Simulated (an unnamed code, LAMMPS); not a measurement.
**Relaxing amorphous 37HfO2-63TiO2 (mol %) (90 atoms)**

Aim: bring amorphous 37HfO2-63TiO2 (mol %) (90 atoms) to a nearby minimum of the energy and see what moves.

Method: Kohn-Sham DFT, revPBE, PAW (set soft_1), plane waves, in the unnamed code.

Report form: the programs' logs are mostly left out.

## (1) Starting point

The cell holds 90 atoms: 11 Hf, 19 Ti and 60 O. Cell: a = 10.618 Å, b = 10.618 Å, c = 10.618 Å, α = 90.0°, β = 90.0°, γ = 90.0°. 90 atoms (11 Zr, 19 Ti, 60 O) placed at random at 4.16 g/cm³, melted at 5000 K for 10 ps at fixed volume with the Morse and Coulomb pair potential with partial charges (Pedone, Malavasi, Menziani, Cormack and Segre, J. Phys. Chem. B 110, 11780 (2006)). Quenched from 5000 K to 300 K at 200 K/ps and fixed volume, held 10 ps at zero pressure, then minimised at fixed cell. Then Zr was replaced by Hf and the cell scaled by 1.008 (the potential has no terms for the new elements, so the cell is a start for a DFT relaxation).

Limits known from the start: The quench rate of 200 K/ps far exceeds what a furnace or splat quench reaches, so expect more defects and frozen-in strain than in a real sample. The network of bonds at the start is that of the classical potential that made the cell. Only the Γ point is sampled, in a cell whose shortest periodic width is 11 Å. Spin–orbit coupling is left out, which matters for the levels of the heavy elements.

## (2) Making the structure

A classical potential makes the cell.

This step: classical MD, Morse and Coulomb pair potential with partial charges (Pedone, Malavasi, Menziani, Cormack and Segre, J. Phys. Chem. B 110, 11780 (2006)) (LAMMPS 22 Jul 2025 - Update 4).

Contents of in.lmp:

```
# melt-quench of Zr11Ti19O60
units metal
atom_style charge
boundary p p p
region box block 0 10.4712 0 10.4712 0 10.4712
create_box 3 box
mass 1 91.2240   # Zr
mass 2 47.8670   # Ti
mass 3 15.9990   # O
create_atoms 1 random 11 265289 NULL overlap 1.5 maxtry 2000
create_atoms 2 random 19 265296 NULL overlap 1.5 maxtry 2000
create_atoms 3 random 60 265303 NULL overlap 1.5 maxtry 2000
pair_style hybrid/overlay pedone 5.5 coul/long 8.0
pair_coeff * * coul/long
pair_coeff 1 3 pedone 0.206237 2.479675 2.436997 1   # Zr-O
pair_coeff 2 3 pedone 0.024235 2.254703 2.708943 1   # Ti-O
pair_coeff 3 3 pedone 0.042395 1.379316 3.618701 22   # O-O
set type 1 charge 2.4
set type 2 charge 2.4
set type 3 charge -1.2
kspace_style pppm 1.0e-4
neigh_modify delay 0 every 1 check yes
thermo_style custom step time temp pe press density
thermo_modify norm yes
timestep 0.002
thermo 100
min_style cg
minimize 1e-4 1e-4 200 2000
reset_timestep 0
velocity all create 5000 265290 mom yes dist gaussian
fix lim all nve/limit 0.05
fix lan all langevin 5000 5000 0.2 265291 zero yes
thermo 500
run 1000 post no
# [... 10 lines left out ...]
thermo 1666
fix md all npt temp 300 300 0.2 iso 0 0 2
run 5000 post no
unfix md
thermo 100
min_style cg
minimize 0 1e-3 2000 20000
write_dump all custom glass.dump id type xs ys zs modify sort id
```

Launch:

```bash
$ lmp -in in.lmp -log none -nocite
```

## (3) Single point at the start

The forces at the start show how far the geometry lies from a minimum of this functional.

Contents of input.yaml:

```yaml
crystal:
  lattice:
    - [10.61811, 0.0, 0.0]
    - [0.0, 10.61811, 0.0]
    - [0.0, 0.0, 10.61811]
  atoms:
    - { symbol: Hf, position: [0.51329, 0.85051, 0.34315] }
    - { symbol: Hf, position: [0.07826, 0.97749, 0.21044] }
    - { symbol: Hf, position: [0.36314, 0.70145, 0.82153] }
    - { symbol: Hf, position: [0.43543, 0.18108, 0.50404] }
    - { symbol: Hf, position: [0.57677, 0.78875, 0.03384] }
    - { symbol: Hf, position: [0.70344, 0.71104, 0.65417] }
    - { symbol: Hf, position: [0.26555, 0.87926, 0.5272] }
    - { symbol: Hf, position: [0.46571, 0.56338, 0.46795] }
[... 78 atom lines left out ...]
    - { symbol: O, position: [0.21914, 0.58996, 0.12717] }
    - { symbol: O, position: [0.36877, 0.12959, 0.93957] }
    - { symbol: O, position: [0.30636, 0.34425, 0.12023] }
    - { symbol: O, position: [0.67038, 0.5179, 0.61052] }
kpoints:
  mp_grid: { grid: [1, 1, 1] }
hamiltonian:
  xc: revpbe
  pseudopotentials: { kind: paw, paw: { folder: soft_1 } }
scf:
  occupations: { method: fixed }
output:
  forces: true
```

Launch:

```bash
$ dft run input.yaml --threads 4 --pin off --max-ram 8192MiB --backend cpu --events-out ev --progress --plain --runs-dir out
```

The job ended after 39 s (4 threads of Arm Neoverse V1, shared host; peak memory 1.8 GiB; 2.5 min of CPU time).

The run gave:

| Quantity | Value |
| --- | --- |
| free energy | -254841.9950 eV |
| free energy per atom | -2831.5777 eV/atom |
| SCF cycles | 19 |
| r.m.s. force component | 0.6321 eV/Å |
| longest force | 2.516 eV/Å |
| Fermi energy | 7.558 eV |

The r.m.s. force component of 0.63 eV/Å sets the starting point.

Neighbours are counted within 2.64 Å (O-Ti), 2.82 Å (O-Hf).

Length of the force by element and coordination:

```
element  coordination  atoms  mean length of the force (eV/Å)  spread  least   most
     Hf           all     11                             1.12   0.437  0.487   2.24
     Hf             6      7                             1.34   0.378   1.07   2.24
     Hf             7      4                            0.723   0.183  0.487  0.902
      O           all     60                            0.887   0.454  0.189   1.88
      O             2     20                            0.979   0.490  0.189   1.88
      O             3     38                            0.844   0.429  0.209   1.81
      O             4      2                            0.794   0.393  0.401   1.19
     Ti           all     19                             1.21   0.484  0.518   2.52
     Ti             4      7                             1.31   0.434  0.732   1.95
     Ti             5      8                             1.30   0.539  0.662   2.52
     Ti             6      4                            0.875   0.232  0.518   1.09
```

## (4) Relaxation

With the cell held, the atoms are moved downhill towards a nearby minimum.

Edit input.yaml of step 3 so:

```diff
@@ -16 +16,4 @@
   forces: true
+relax:
+  f_tol: 0.05
+  max_steps: 120
```

Elapsed: 3.6 min, on 4 threads; peak memory 1.8 GiB; 14 min of CPU time.

Step by step:

```
step  energy less that of the first step (eV)  largest force component (eV/Å)
   1                                   0.0000                          2.3374
   2                                  -2.1600                          0.9242
   3                                  -2.7748                          0.5697
   4                                  -3.1554                          0.7386
   5                                  -3.2683                          0.2871
   6                                  -3.2760                          0.1971
   7                                  -3.2631                          0.3881
   8                                  -3.3179                          0.0986
   9                                  -3.3246                          0.0556
  10                                  -3.3274                          0.0480
```

Relaxation step 7 was tried and not accepted.

The atoms that moved most (Å):

| atom | dx | dy | dz | length |
| --- | --- | --- | --- | --- |
| O84 | 0.055 | 0.103 | -0.343 | 0.362 |
| O55 | 0.262 | 0.025 | 0.036 | 0.266 |
| O33 | -0.168 | 0.115 | -0.147 | 0.251 |
| O56 | 0.190 | 0.103 | -0.122 | 0.249 |
| Ti30 | -0.166 | -0.031 | -0.172 | 0.241 |
| Ti26 | -0.219 | -0.071 | 0.027 | 0.232 |
| O89 | -0.152 | 0.090 | 0.145 | 0.228 |
| O51 | 0.140 | 0.030 | -0.168 | 0.221 |

The relaxation changed the energy by -37.0 meV/atom, and atoms moved by 0.15 Å r.m.s., 0.36 Å at most.

## (5) Distances and neighbours after relaxation

Bonds before and after, by the cutoffs listed below:

```
pair  bonds before  bonds after  mean before (Å)  mean after (Å)  spread before (Å)  spread after (Å)
O-Ti            92           93            1.922           1.942              0.160             0.163
O-Hf            70           72            2.183           2.178              0.110             0.153
```

Density 5.32 g/cm³, 13.30 Å³ an atom.

g(r), total and by pair (bins of 0.2 Å):

| r (Å) | total | O-O | O-Ti | O-Hf | Ti-Ti | Ti-Hf | Hf-Hf |
| --- | --- | --- | --- | --- | --- | --- | --- |
| 1.70 | 0.45 | 0.00 | 1.59 | 0.00 | 0.00 | 0.00 | 0.00 |
| 1.90 | 1.99 | 0.00 | 6.76 | 0.56 | 0.00 | 0.00 | 0.00 |
| 2.10 | 1.71 | 0.00 | 1.73 | 7.54 | 0.00 | 0.00 | 0.00 |
| 2.30 | 0.49 | 0.05 | 0.24 | 2.47 | 0.00 | 0.00 | 0.00 |
| 2.50 | 0.44 | 0.74 | 0.20 | 0.34 | 0.00 | 0.00 | 0.00 |
| 2.70 | 1.08 | 2.36 | 0.00 | 0.20 | 0.00 | 0.00 | 0.00 |
| 2.90 | 1.29 | 2.71 | 0.20 | 0.00 | 0.30 | 0.26 | 0.00 |
| 3.10 | 1.15 | 2.08 | 0.48 | 0.08 | 0.00 | 1.63 | 0.00 |
| 3.30 | 0.96 | 1.02 | 0.69 | 0.52 | 1.65 | 2.50 | 2.16 |
| 3.50 | 0.80 | 0.57 | 0.54 | 0.36 | 3.90 | 2.42 | 2.57 |
| 3.70 | 0.90 | 0.63 | 1.07 | 0.48 | 1.78 | 3.00 | 0.58 |
| 3.90 | 1.04 | 0.73 | 1.38 | 1.12 | 0.70 | 1.22 | 3.10 |
| 4.10 | 1.01 | 0.78 | 1.39 | 1.11 | 0.61 | 0.28 | 3.29 |
| 4.30 | 0.97 | 0.62 | 1.25 | 1.71 | 0.86 | 0.62 | 0.00 |
| 4.50 | 1.23 | 0.65 | 1.85 | 2.06 | 0.79 | 0.79 | 0.40 |
| 4.70 | 0.95 | 0.72 | 1.10 | 1.64 | 0.84 | 0.41 | 0.00 |
| 4.90 | 1.03 | 1.15 | 0.89 | 1.29 | 0.44 | 0.58 | 0.65 |
| 5.10 | 0.99 | 1.16 | 0.85 | 0.61 | 1.51 | 1.05 | 1.19 |

Bonds by pair of elements; cutoffs follow the first minimum of g(r), held within bounds set by covalent radii, and pairs that aren't listed don't count as bonded:

| pair A-B | cutoff (Å) | bonds | mean length (Å) | spread (Å) | shortest (Å) | B about A | A about B |
| --- | --- | --- | --- | --- | --- | --- | --- |
| O-Ti | 2.64 | 93 | 1.94 | 0.163 | 1.77 | 1.55 | 4.89 |
| O-Hf | 2.93 | 72 | 2.18 | 0.153 | 1.96 | 1.2 | 6.54 |

How many atoms have how many bonded neighbours:

```csv
element,mean,2,3,4,5,6,7
Hf,6.54,0,0,0,0,5,6
O,2.75,20,35,5,0,0,0
Ti,4.89,0,0,5,11,3,0
```

Bond angles (no mean is given where the spread exceeds 20°):

```
  angle  count  mean (°)  spread (°)
 O-Hf-O    201         -           -
 O-Ti-O    185         -           -
Hf-O-Ti     87       114        18.2
Ti-O-Ti     38       131        19.2
Hf-O-Hf     30         -           -
```

Bond length by coordination (bonds to H left out):

| element | coordination | atoms | mean bond length (Å) |
| --- | --- | --- | --- |
| Hf | 6 | 5 | 2.13 |
| Hf | 7 | 6 | 2.21 |
| O | 2 | 20 | 1.86 |
| O | 3 | 35 | 2.08 |
| O | 4 | 5 | 2.22 |
| Ti | 4 | 5 | 1.84 |
| Ti | 5 | 11 | 1.95 |
| Ti | 6 | 3 | 2.03 |

First main peaks of g(r), for some of the pairs, lie near 2.8 Å (O-O), 1.9 Å (O-Ti), 2.1 Å (O-Hf) and 3.5 Å (Ti-Ti). By these cutoffs 55 % of Hf atoms have 7, 58 % of O atoms have 3 and 58 % of Ti atoms have 5 bonded neighbours.

## (6) Single point at the relaxed geometry

The electronic structure is read at the final geometry, in a run of its own.

Contents of input.yaml:

```yaml
crystal:
  lattice:
    - [10.61811, 0.0, 0.0]
    - [0.0, 10.61811, 0.0]
    - [0.0, 0.0, 10.61811]
  atoms:
    - { symbol: Hf, position: [0.51056, 0.85263, 0.35599] }
    - { symbol: Hf, position: [0.08453, 0.96879, 0.21137] }
    - { symbol: Hf, position: [0.37818, 0.69672, 0.82477] }
    - { symbol: Hf, position: [0.42105, 0.18018, 0.51603] }
    - { symbol: Hf, position: [0.57922, 0.79021, 0.04114] }
    - { symbol: Hf, position: [0.69792, 0.70362, 0.64914] }
    - { symbol: Hf, position: [0.2557, 0.87469, 0.53268] }
    - { symbol: Hf, position: [0.47024, 0.56157, 0.46592] }
[... 78 atom lines left out ...]
    - { symbol: O, position: [0.20965, 0.59203, 0.13071] }
    - { symbol: O, position: [0.35772, 0.13205, 0.93907] }
    - { symbol: O, position: [0.29209, 0.35272, 0.13385] }
    - { symbol: O, position: [0.66382, 0.52255, 0.6036] }
kpoints:
  mp_grid: { grid: [1, 1, 1] }
hamiltonian:
  xc: revpbe
  pseudopotentials: { kind: paw, paw: { folder: soft_1 } }
scf:
  occupations: { method: fixed }
output:
  forces: true
  stress: true
  populations: true
  dos:
    method: { smearing: { sigma: 0.15 } }
    de: 0.1
    projected: { site_lists: { Hf: [Hf], O: [O], Ti: [Ti] } }
  eigenvalues: true
  write_density: true
  write_potential: true
  volumetric_format: npy
  elf: true
```

Elapsed: 52 s, on 4 threads; peak memory 1.9 GiB.

Numbers from this run:

- free energy: -254845.3224 eV
- free energy per atom: -2831.6147 eV/atom
- SCF cycles: 18
- pressure: 0.06521 GPa
- r.m.s. force component: 0.0115 eV/Å
- longest force: 0.05693 eV/Å
- Fermi energy: 7.338 eV
- gap (highest filled to lowest empty level): 2.849 eV
- spilling of the projection: 0.003013

Löwdin charges by element and coordination (they lack the spilled electrons, 0.029 e an atom on average):

```csv
element,coordination,atoms,mean charge (e),spread,least,most
Hf,all,11,1.47,0.0192,1.43,1.50
Hf,6,5,1.47,0.0166,1.45,1.50
Hf,7,6,1.47,0.0212,1.43,1.50
O,all,60,-0.668,0.0415,-0.749,-0.573
O,2,20,-0.625,0.0274,-0.666,-0.573
O,3,35,-0.683,0.0258,-0.724,-0.615
O,4,5,-0.727,0.021,-0.749,-0.699
Ti,all,19,1.40,0.022,1.35,1.43
Ti,4,5,1.40,0.0071,1.39,1.41
Ti,5,11,1.39,0.0277,1.35,1.43
Ti,6,3,1.40,0.0077,1.39,1.41
```

States in the cell by windows of 1 eV, zero at the Fermi level; the larger projections on atomic orbitals stand beside the total:

| from (eV) | to (eV) | total | O p | Ti d | Hf d |
| --- | --- | --- | --- | --- | --- |
| -10 | -9 | 4.2 | 0.0 | 0.0 | 0.0 |
| -9 | -5 | 0.0 | 0.0 | 0.0 | 0.0 |
| -5 | -4 | 34.4 | 24.3 | 4.2 | 3.5 |
| -4 | -3 | 93.4 | 67.5 | 15.1 | 7.1 |
| -3 | -2 | 79.7 | 62.8 | 10.0 | 3.9 |
| -2 | -1 | 84.9 | 73.1 | 6.5 | 2.8 |
| -1 | 0 | 65.9 | 60.6 | 2.7 | 1.2 |
| 0 | 1 | 1.7 | 1.6 | 0.1 | 0.0 |
| 1 | 2 | 0.0 | 0.0 | 0.0 | 0.0 |
| 2 | 3 | 9.3 | 0.8 | 7.9 | 0.3 |
| 3 | 4 | 62.3 | 7.6 | 49.6 | 2.7 |
| 4 | 5 | 60.6 | 10.1 | 39.1 | 7.1 |

With fixed occupations the program's Fermi level is the highest filled level; weight inside the gap is the broadening of levels at its edges.

Between -26 and -10 eV lie 270 more states.

The stored curve holds about 634 of the 874 electrons; the rest, give or take the few that broadening carries across the Fermi level, lie in deeper levels below its range.

The levels nearest the highest filled one (over half full), pooled over k-points and spins:

| level less the highest filled one (eV) | occupation |
| --- | --- |
| -0.214 | 2 |
| -0.210 | 2 |
| -0.147 | 2 |
| -0.130 | 2 |
| -0.0838 | 2 |
| 0 | 2 |
| 2.85 | 0 |
| 2.91 | 0 |
| 2.97 | 0 |
| 2.99 | 0 |
| 3.01 | 0 |
| 3.04 | 0 |

Mean Löwdin charges: Hf +1.47, O -0.67, Ti +1.40 e (they miss 0.30 % of the electrons, so they add up to more than the cell's charge). The largest share in the top eV of filled states is O p (93 % of the projected weight), and in the lowest eV of empty states Ti d (83 % of the projected weight).

Local excerpt of 8 atoms (numbers count through the whole input) about O76, which has 4 bonded neighbours where the commonest count for O is 3; x, y, z are measured from there.

```
atom      x      y      z  distance (Å)  bonds  Löwdin charge (e)
 O76   0.00   0.00   0.00          0.00      4              -0.70
Ti14   1.41   1.12   0.47          1.86      5               1.35
Ti19  -1.74   0.87  -0.60          2.03      5               1.36
Hf11  -0.66  -1.88   1.08          2.26      6               1.46
 O51  -2.17  -0.52   1.25          2.55      3              -0.70
 O83   2.10   0.66  -1.44          2.63      4              -0.74
 Hf4   1.43  -1.37  -1.81          2.68      7               1.46
 O53   1.49  -2.26   0.15          2.71      4              -0.74
```

The column of bonds counts only the pairs O-Ti within 2.64 Å, O-Hf within 2.93 Å; other neighbours, such as metal atoms beside each other in a compound, aren't counted, and periodic images can show an atom twice.

## (7) Results

| Item | Value |
| --- | --- |
| energy change in the relaxation | -36.97 meV/atom |
| r.m.s. displacement | 0.1462 Å |
| largest displacement | 0.3624 Å |
| free energy per atom | -2831.6147 eV/atom |
| pressure | 0.06521 GPa |
| r.m.s. force component | 0.0115 eV/Å |
| gap (highest filled to lowest empty level) | 2.849 eV |
| wall time of the 3 DFT runs | 5.1 min |

In words: Relaxation lowers the energy by 37.0 meV/atom and moves atoms by 0.15 Å r.m.s.; the r.m.s. force component goes from 0.63 to 0.011 eV/Å. By the final cutoffs 1 of 162 bonded pairs parted and 4 joined. First to last step the energy falls by 3.327 eV; the largest move, 0.36 Å, is that of O84. The O-Ti bonds change most in mean length: from 1.922 Å (spread 0.160) to 1.942 Å (spread 0.163), and their number from 92 to 93. With the cutoffs above, 55 % of Hf atoms have 7, 58 % of O atoms have 3 and 58 % of Ti atoms have 5 bonded neighbours. Between filled and empty levels lie 2.85 eV (at Γ alone); a semilocal functional tends to put such gaps too low. In a disordered cell it changes from sample to sample, and tail or defect levels can set it.

**Limits.** The network of bonds at the start is that of the classical potential that made the cell; in DFT 1 of its 162 bonded pairs passed out of the cutoffs and 4 came within them.

[Logs are printed without paths, hosts, clocks, repeated set-up lines and the standing remarks that a program may print on its own settings, such as how far it seeks lower states.]

[Hosts, paths, dates, database ids (printed as entryN), source tags and the programs' standing remarks are cut or masked in the printed files.]
